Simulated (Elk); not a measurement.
## Bands of SrMn2P2 in the lowest magnetic state tried

Wanted: the exchange-split electronic structure of SrMn2P2.

Method: PBE; all-electron APW+lo, Dirac cores, scalar-relativistic bands, in Elk 11.2.3 (patched build).

## 1. Set-up

It takes space group P-3m1 (No. 164, trigonal). Conventional cell: a = 3.852 Å, b = 3.852 Å, c = 7.126 Å, α = 90.00°, β = 90.00°, γ = 120.00°. Nearest to Sr lie 6 P at 3.06 Å. Mn has 4 P at 2.27 to 2.32 Å nearest. P has 4 Mn at 2.27 to 2.32 Å and 3 Sr at 3.06 Å nearest. Farther neighbours are not listed.

The cell comes from a database of computed structures and need not be the stable phase.

## 2. The magnetic state

Bands and densities of states are read from a converged potential, so the magnetic state comes first.

This is the lowest of the starts that converged (antiferro +-).

Moments are seeded by fields in the spheres (the last three columns under atoms), set against the wanted direction and reduced each loop.

elk.in reads:

```
tasks
  0

xctype
  20

rgkmax
  7.0

nempty
  12

swidth
  0.002

reducebf
  0.5

epsengy
  1e-05

maxscl
  100

lmaxi
  3

spinpol
  .true.

sppath
  './'

avec
  7.27870795991 0.00000000000 0.00000000000
  -3.63935397995 6.30354600004 0.00000000000
  0.00000000000 0.00000000000 13.46571026337

atoms
  3
  'Sr.in'
  1
  0.0000000000 0.0000000000 0.0000000000   0.000000 0.000000 0.000000
  'Mn.in'
  2
  0.6666666700 0.3333333300 0.3877740000   0.000000 0.000000 -0.262500
  0.3333333300 0.6666666700 0.6122260000   0.000000 0.000000 0.262500
  'P.in'
  2
  0.6666666700 0.3333333300 0.7059410000   0.000000 0.000000 0.000000
  0.3333333300 0.6666666700 0.2940590000   0.000000 0.000000 0.000000

ngridk
  8 8 4
```

The run is started by

```bash
$ OMP_NUM_THREADS=2 elk
```

Numbers of over 12 decimals in the logs are rounded to 6 here.

Output:

```text
Warning(gndstate): core states of species 3 leak from the muffin-tin :   0.8809574812E-03

--- INFO.OUT ---
┌─────────────────────────┐
│ Elk code version 11.2.3 │
└─────────────────────────┘

All units are atomic (Hartree, Bohr, etc.)

┌─────────────────────────────────────────────────┐
│ Ground-state run starting from atomic densities │
└─────────────────────────────────────────────────┘

Lattice vectors :
   7.278707960       0.000000000       0.000000000
  -3.639353980       6.303546000       0.000000000
   0.000000000       0.000000000       13.46571026

Species : 1 (Sr)
 parameters loaded from : Sr.in
 name : strontium
 nuclear charge    :   -38.00000000
 electronic charge :    38.00000000
 atomic mass :    159721.4892
 muffin-tin radius :    2.600000000
 number of radial points in muffin-tin :   1193
 inner part over the whole radius :   0.9909106339E-02
 number on inner part of muffin-tin    :    847
 approximate nuclear radius :   0.8067967193E-04
 number of mesh points to nuclear radius :    415
 atomic positions (lattice), magnetic fields (Cartesian) :
  1 :   0.00000000  0.00000000  0.00000000    0.00000000  0.00000000  0.00000000

Species : 2 (Mn)
 parameters loaded from : Mn.in
 name : manganese
 nuclear charge    :   -25.00000000
 electronic charge :    25.00000000
 atomic mass :    100145.9370
 muffin-tin radius :    2.209223289
 number of radial points in muffin-tin :    993
 inner part over the whole radius :   0.9885921301E-02
 number on inner part of muffin-tin    :    698
 approximate nuclear radius :   0.7074591925E-04
 number of mesh points to nuclear radius :    332
 atomic positions (lattice), magnetic fields (Cartesian) :
  1 :  -0.33333333  0.33333333  0.38777400    0.00000000  0.00000000 -0.26250000
  2 :   0.33333333 -0.33333333 -0.38777400    0.00000000  0.00000000  0.26250000

Species : 3 (P)
 parameters loaded from : P.in
 name : phosphorus
 nuclear charge    :   -15.00000000
 electronic charge :    15.00000000
 atomic mass :    56461.71230
 muffin-tin radius :    2.025121348
 number of radial points in muffin-tin :    793
 inner part over the whole radius :   0.9854957698E-02
 number on inner part of muffin-tin    :    552
 approximate nuclear radius :   0.6081821256E-04
 number of mesh points to nuclear radius :    250
 atomic positions (lattice), magnetic fields (Cartesian) :
  1 :  -0.33333333  0.33333333 -0.29405900    0.00000000  0.00000000  0.00000000
  2 :   0.33333333 -0.33333333  0.29405900    0.00000000  0.00000000  0.00000000

Total number of atoms per unit cell :    5
Total muffin-tin volume :    233.5312778
 ratio of muffin-tin to unit cell volume :   0.3779867435

Spin treatment :
 spin-polarised
 global magnetic field (Cartesian) :    0.000000000       0.000000000       0.000000000
 collinear magnetisation in z-direction

Number of Bravais lattice symmetries :   24
Number of crystal symmetries         :   12
Crystal has inversion symmetry
Real symmetric eigensolver will be used

k-point grid :      8     8     4
k-point offset :    0.000000000       0.000000000       0.000000000
k-point set is reduced with full crystal symmetry group
Total number of k-points :       35

Muffin-tin radius times maximum |G+k| :    7.000000000
 using average radius
Maximum |G+k| for APW functions       :    3.162072684
Maximum (1/2)|G+k|²                   :    4.999351829
Maximum |G| for potential and density :    12.00000000
Constant for pseudocharge density :    8
 order of it for each species :   15  15  15
 order of it for pair densities of each species (exact exchange by exxq0 0: 15) :   13  10   7
Radial integration step length :    1

G-vector grid sizes :     28    28    54
Number of G-vectors :    17979

Maximum angular momentum used for
 APW functions            :    8
 outer part of muffin-tin :    6
 inner part of muffin-tin :    3

Number of empty states         :     60
Total number of valence states :    172
Total number of core states    :     68

Third-order local-orbitals added for an l without core states : T
Total number of local-orbitals :     64

Exchange-correlation functional :     20     0     0
 Perdew-Burke-Ernzerhof, Phys. Rev. Lett. 77, 3865 (1996)
 gradient requirement :    1
 generalised gradient approximation (GGA)

Smearing type :    3
 Fermi-Dirac
Smearing width :   0.2000000000E-02
Effective electronic temperature (K) :    631.5500496

Mixing type :    3
 Broyden mixing, J. Phys. A: Math. Gen. 17, L317 (1984)

Kohn-Sham potential initialised from atomic data

┌──────────────────────────────┐
│ Self-consistent loop started │
└──────────────────────────────┘

┌─────────────────┐
│ Loop number : 1 │
└─────────────────┘

Energies :
 Fermi                       :     0.161685
 sum of occupied eigenvalues :     -3605.3816091985
 electron kinetic            :      6308.5785283096
 core electron kinetic       :      6006.1731423583
 Coulomb                     :     -12234.676080346
 Coulomb potential           :     -9566.5208144719
 nuclear-nuclear             :     -836.49162167541
 electron-nuclear            :     -13249.570949566
 Hartree                     :      1851.3864908959
 Madelung                    :     -7451.4156731100
 xc potential                :     -347.20718813420
 xc effective B-field        :    -0.228622
 external B-field            :      0.000000
 exchange                    :     -251.26927504640
 correlation                 :     -5.375927
 electron entropic           :    -0.15386424121864E-02
 total energy                :     -6182.7442923180
 (external B-field energy excluded from total)

Density of states at Fermi energy :    121.2319521
 (states/Hartree/unit cell)

Estimated indirect band gap :   0.2136255316E-02
 from k-point 10 to k-point 9
Estimated direct band gap   :   0.2018890052E-01
 at k-point 10

Charges :
 core                        :    68.00000000
 valence                     :    50.00000000
 interstitial                :    8.688788696
 muffin-tins (core leakage)
  species : 1 (Sr)
   atom 1                    :    35.90965642     (  0.2902403397E-04)
  species : 2 (Mn)
   atom 1                    :    23.66894971     ( -0.2199023044E-06)
   atom 2                    :    23.66894971     ( -0.2199023044E-06)
  species : 3 (P)
   atom 1                    :    13.03182773     (  0.8911063930E-03)
   atom 2                    :    13.03182773     (  0.8911063930E-03)
 total in muffin-tins        :    109.3112113
 total calculated charge     :    117.9979628
 total charge                :    118.0000000
 error                       :   0.2037246034E-02

Moments :
 interstitial                :  -0.5700989323E-16
 muffin-tins
  species : 1 (Sr)
   atom 1                    :  -0.1669311769E-21
  species : 2 (Mn)
   atom 1                    :    2.412791322
   atom 2                    :   -2.412791322
  species : 3 (P)
   atom 1                    :   0.1694128735E-01
   atom 2                    :  -0.1694128735E-01
 total in muffin-tins        :  -0.8916478667E-15
 total moment                :  -0.9486577599E-15

[... earlier loops left out ...]

┌──────────────────┐
│ Loop number : 24 │
└──────────────────┘

Energies :
 Fermi                       :     0.280478
 sum of occupied eigenvalues :     -3593.5629509735
 electron kinetic            :      6308.5041103644
 core electron kinetic       :      6005.4258607450
 Coulomb                     :     -12233.497723154
 Coulomb potential           :     -9569.0059610486
 nuclear-nuclear             :     -836.49162167541
 electron-nuclear            :     -13244.611221819
 Hartree                     :      1847.6051203407
 Madelung                    :     -7448.9947426296
 xc potential                :     -332.77853690931
 xc effective B-field        :    -0.282561
 external B-field            :      0.000000
 exchange                    :     -251.09659210101
 correlation                 :     -5.375312
 electron entropic           :    -0.14401453461515E-02
 total energy                :     -6181.4669569904
 (external B-field energy excluded from total)

Density of states at Fermi energy :    111.7748795
 (states/Hartree/unit cell)

Estimated indirect band gap :   0.5333009839E-03
 from k-point 7 to k-point 12
Estimated direct band gap   :   0.1353712675E-01
 at k-point 3

Charges :
 core                        :    68.00000000
 valence                     :    50.00000000
 interstitial                :    9.016483124
 muffin-tins (core leakage)
  species : 1 (Sr)
   atom 1                    :    36.04639618     (  0.2855512262E-04)
  species : 2 (Mn)
   atom 1                    :    23.51637785     ( -0.2199029421E-06)
   atom 2                    :    23.51637785     ( -0.2199029421E-06)
  species : 3 (P)
   atom 1                    :    12.95218249     (  0.8809574812E-03)
   atom 2                    :    12.95218249     (  0.8809574812E-03)
 total in muffin-tins        :    108.9835169
 total calculated charge     :    117.9979981
 total charge                :    118.0000000
 error                       :   0.2001874057E-02

Moments :
 interstitial                :   0.1284008834E-16
 muffin-tins
  species : 1 (Sr)
   atom 1                    :  -0.5381458251E-21
  species : 2 (Mn)
   atom 1                    :    2.675507312
   atom 2                    :   -2.675507312
  species : 3 (P)
   atom 1                    :   0.2691063014E-01
   atom 2                    :  -0.2691063014E-01
 total in muffin-tins        :  -0.4579669977E-15
 total moment                :  -0.4451269093E-15

┌──────────────────────────────┐
│ Self-consistent loop stopped │
└──────────────────────────────┘

Warning : core states of species 3 leak from the muffin-tin :   0.8809574812E-03

Wrote STATE.OUT
```

The job ended after 8.2 min (2 threads of Arm Neoverse V1, shared host; peak memory 0.3 GiB).

Spin moment in the muffin-tin sphere by atom:

```
atom  spin moment in the muffin-tin sphere (μB)
 Sr1                                       0.00
 Mn2                                       2.68
 Mn3                                      -2.68
  P4                                       0.03
  P5                                      -0.03
```

Read from the output:

```
density of states at the Fermi level : 4.108 states/eV/cell
moment between the spheres           : 0 μB
magnetization                        : 0 μB
final state                          : antiferromagnetic
```

## 3. Levels along a path and on the mesh

The potential is kept. Point names follow a standard table for this cell's lattice and can differ from other conventions. The density of states is interpolated from the levels on the mesh (so its value at the Fermi level can differ from the smeared one of the ground-state run), and the bands are solved anew along a path of special points.

elk.in: that of step 2 with these lines changed.

```diff
@@ -1,3 +1,5 @@
 tasks
-  0
+  10
+  20
+  15
 
@@ -45,4 +47,4 @@
   2
-  0.6666666700 0.3333333300 0.3877740000   0.000000 0.000000 -0.262500
-  0.3333333300 0.6666666700 0.6122260000   0.000000 0.000000 0.262500
+  0.6666666700 0.3333333300 0.3877740000   0.000000 0.000000 -0.000262
+  0.3333333300 0.6666666700 0.6122260000   0.000000 0.000000 0.000262
   'P.in'
@@ -54 +56,15 @@
   8 8 4
+
+wplot
+  300 60 1
+  -0.35000 0.25000
+
+plot1d
+  7 84
+  0.00000000 0.00000000 0.00000000
+  0.50000000 0.00000000 0.00000000
+  0.33333333 0.33333333 0.00000000
+  0.00000000 0.00000000 0.00000000
+  0.00000000 0.00000000 0.50000000
+  0.50000000 0.00000000 0.50000000
+  0.33333333 0.33333333 0.50000000
```

The run is started by

```bash
$ OMP_NUM_THREADS=2 elk
```

Output:

```text
┌─────────────────────────────────┐
│ Elk code version 11.2.3 started │
└─────────────────────────────────┘

Info(readinput): the functional depends on the density's gradient
 muffin-tin radial points multiplied by    2.00000
 (not where nrmtscf is given)

┌───────────────────┐
│ Current task : 10 │
└───────────────────┘
Info(checkmt): changed muffin-tin radius of species 2 (Mn) from   2.4000 to   2.2092
Info(checkmt): changed muffin-tin radius of species 3 (P) from   2.2000 to   2.0251

Info(writedos):
 Total density of states written to TDOS.OUT

 Partial density of states written to PDOS_Sss_Aaaaa.OUT
 for all species and atoms

 Spin-quantisation axis :    0.000000000       0.000000000       1.000000000

 Eigenvalues of a random matrix symmetrised with the site
 symmetries in the Yₗₘ basis written to ELMIREP.OUT for all
 species and atoms. Degenerate eigenvalues correspond to
 irreducible representations of each site symmetry group

 Interstitial density of states written to IDOS.OUT

 Fermi energy is at zero in plots

 DOS units are states/Hartree/unit cell

┌───────────────────┐
│ Current task : 20 │
└───────────────────┘

Info(bandstr):
 Band structure plot written to BAND.OUT

 Fermi energy is at zero in plot

 Vertex location lines written to BANDLINES.OUT

┌───────────────────┐
│ Current task : 15 │
└───────────────────┘

Info(writelsj):
 muffin-tin L, S and J expectation values written to LSJ.OUT

┌──────────────────┐
│ Elk code stopped │
└──────────────────┘
```

It took 2.8 min on 2 threads; peak memory 0.42 GiB.

Electronic bands along the path, in eV, zero at the Fermi level; # counts the bands kept:

| point | up #10 | up #11 | up #12 | up #13 | down #10 | down #11 | down #12 | down #13 |
| --- | --- | --- | --- | --- | --- | --- | --- | --- |
| Γ | 0.35 | 0.35 | 1.46 | 1.70 | 0.35 | 0.35 | 1.46 | 1.70 |
| 0.47 of the way | -0.51 | -0.17 | 0.20 | 1.38 | -0.51 | -0.17 | 0.20 | 1.38 |
| M | -0.97 | -0.95 | -0.23 | 0.63 | -0.97 | -0.95 | -0.23 | 0.63 |
| halfway | -1.18 | -0.89 | -0.04 | 0.41 | -1.18 | -0.89 | -0.04 | 0.41 |
| K | -1.33 | -1.00 | 0.08 | 0.33 | -1.33 | -1.00 | 0.08 | 0.33 |
| halfway | -0.78 | -0.42 | 0.11 | 1.17 | -0.78 | -0.42 | 0.11 | 1.17 |
| Γ | 0.35 | 0.35 | 1.46 | 1.70 | 0.35 | 0.35 | 1.46 | 1.70 |
| 0.56 of the way | 0.29 | 0.29 | 1.00 | 1.70 | 0.29 | 0.29 | 1.00 | 1.70 |
| A | 0.25 | 0.25 | 0.83 | 1.70 | 0.25 | 0.25 | 0.83 | 1.70 |
| 0.47 of the way | -0.62 | -0.12 | 0.63 | 1.15 | -0.62 | -0.12 | 0.63 | 1.15 |
| L | -1.14 | -0.89 | 0.40 | 0.49 | -1.14 | -0.89 | 0.40 | 0.49 |
| halfway | -1.20 | -0.99 | 0.14 | 0.57 | -1.20 | -0.99 | 0.14 | 0.58 |
| H | -1.36 | -1.08 | 0.00 | 0.69 | -1.36 | -1.08 | 0.00 | 0.69 |

The density of states has structure finer than the step of the table below, so its rows give means over 0.5 eV, whole bins alone (the curve runs from -9.52 to 6.75 eV). Peaks (eV: height): up -4.79: 4.29, -3.70: 4.55, -3.27: 5.20, -1.96: 5.53; down -4.79: 4.29, -3.70: 4.55, -3.27: 5.20, -1.96: 5.53; Sr1 p up -4.79: 0.0404, -3.70: 0.0554, -3.27: 0.0486, 4.30: 0.0377; Sr1 p down -4.79: 0.0404, -3.70: 0.0554, -3.27: 0.0486, 4.30: 0.0377; Mn2 d up -3.65: 1.41, -3.27: 1.24, -1.96: 2.80, -0.87: 1.56.

The density of states by energy, zero at the Fermi level; means over each step; 7 of 8 lines; values in states/eV/cell:

```csv
energy (eV),up,down,Sr1 p up,Sr1 p down,Mn2 d up,Mn2 d down,P4 p up
-6.0,0,0,0,0,0,0,0
-5.5,0.135,0.135,4.0e-4,4.0e-4,0.00886,0.00407,0.00958
-5.0,2.63,2.63,0.0195,0.0195,0.295,0.0872,0.247
-4.5,1.14,1.14,0.00968,0.00968,0.222,0.0458,0.104
-4.0,1.87,1.87,0.0132,0.0132,0.526,0.0897,0.190
-3.5,3.46,3.46,0.0327,0.0327,1.03,0.192,0.429
-3.0,2.74,2.74,0.0236,0.0236,0.626,0.243,0.483
-2.5,0.356,0.356,0.00101,0.00101,0.246,0.0139,0.00793
-2.0,3.53,3.53,0.0139,0.0139,1.85,0.411,0.202
-1.5,1.44,1.44,0.00990,0.00990,0.777,0.142,0.0498
-1.0,2.64,2.64,0.0134,0.0134,1.22,0.426,0.0390
-0.5,1.39,1.39,0.00375,0.00375,0.553,0.365,0.0101
0.0,1.84,1.84,0.00571,0.00571,0.296,0.880,0.0112
0.5,1.52,1.52,0.00685,0.00685,0.158,0.800,0.0147
1.0,2.58,2.58,0.00823,0.00823,0.233,1.46,0.0334
1.5,2.24,2.24,0.00754,0.00754,0.248,1.05,0.0477
2.0,0.956,0.956,0.00373,0.00373,0.114,0.468,0.0420
2.5,1.40,1.40,0.00553,0.00553,0.133,0.675,0.0966
3.0,0.877,0.877,0.00460,0.00460,0.0588,0.244,0.0565
3.5,1.02,1.02,0.00845,0.00845,0.0803,0.193,0.0534
4.0,1.35,1.35,0.0190,0.0190,0.0838,0.205,0.0627
4.5,0.864,0.864,0.0229,0.0229,0.0511,0.115,0.0351
5.0,0.963,0.963,0.00649,0.00649,0.0349,0.0664,0.0241
5.5,2.09,2.09,0.0161,0.0161,0.0970,0.177,0.0411
6.0,2.20,2.20,0.0226,0.0226,0.0844,0.196,0.0489
```

## 4. Outcome

```
state          : antiferromagnetic
largest moment : 2.68 μB
```

Right at the Fermi level (the table gives means over its steps) the density of states is 2.4 states/eV a cell for spin up and 2.4 for spin down. Within the window shown, the centres of the Mn2 d states of the two spins lie 2.4 eV apart, a rough measure of the splitting of the spins. The state is the lowest of the starts that converged. These are Kohn–Sham levels without spin–orbit coupling.

[Logs and program files are shortened in this print: banners, set-up blocks, solver, clock and traceback lines can be left out without a mark of their own.]

[Logs are printed without paths, hosts, clocks, repeated set-up lines and the standing remarks that a program may print on its own settings, such as how far it seeks lower states.]

[Hosts, paths, dates, database ids (printed as entryN), source tags and the programs' standing remarks are cut or masked in the printed files.]

[Where a cell is said to come from a database of computed structures, the database is the Materials Project.]
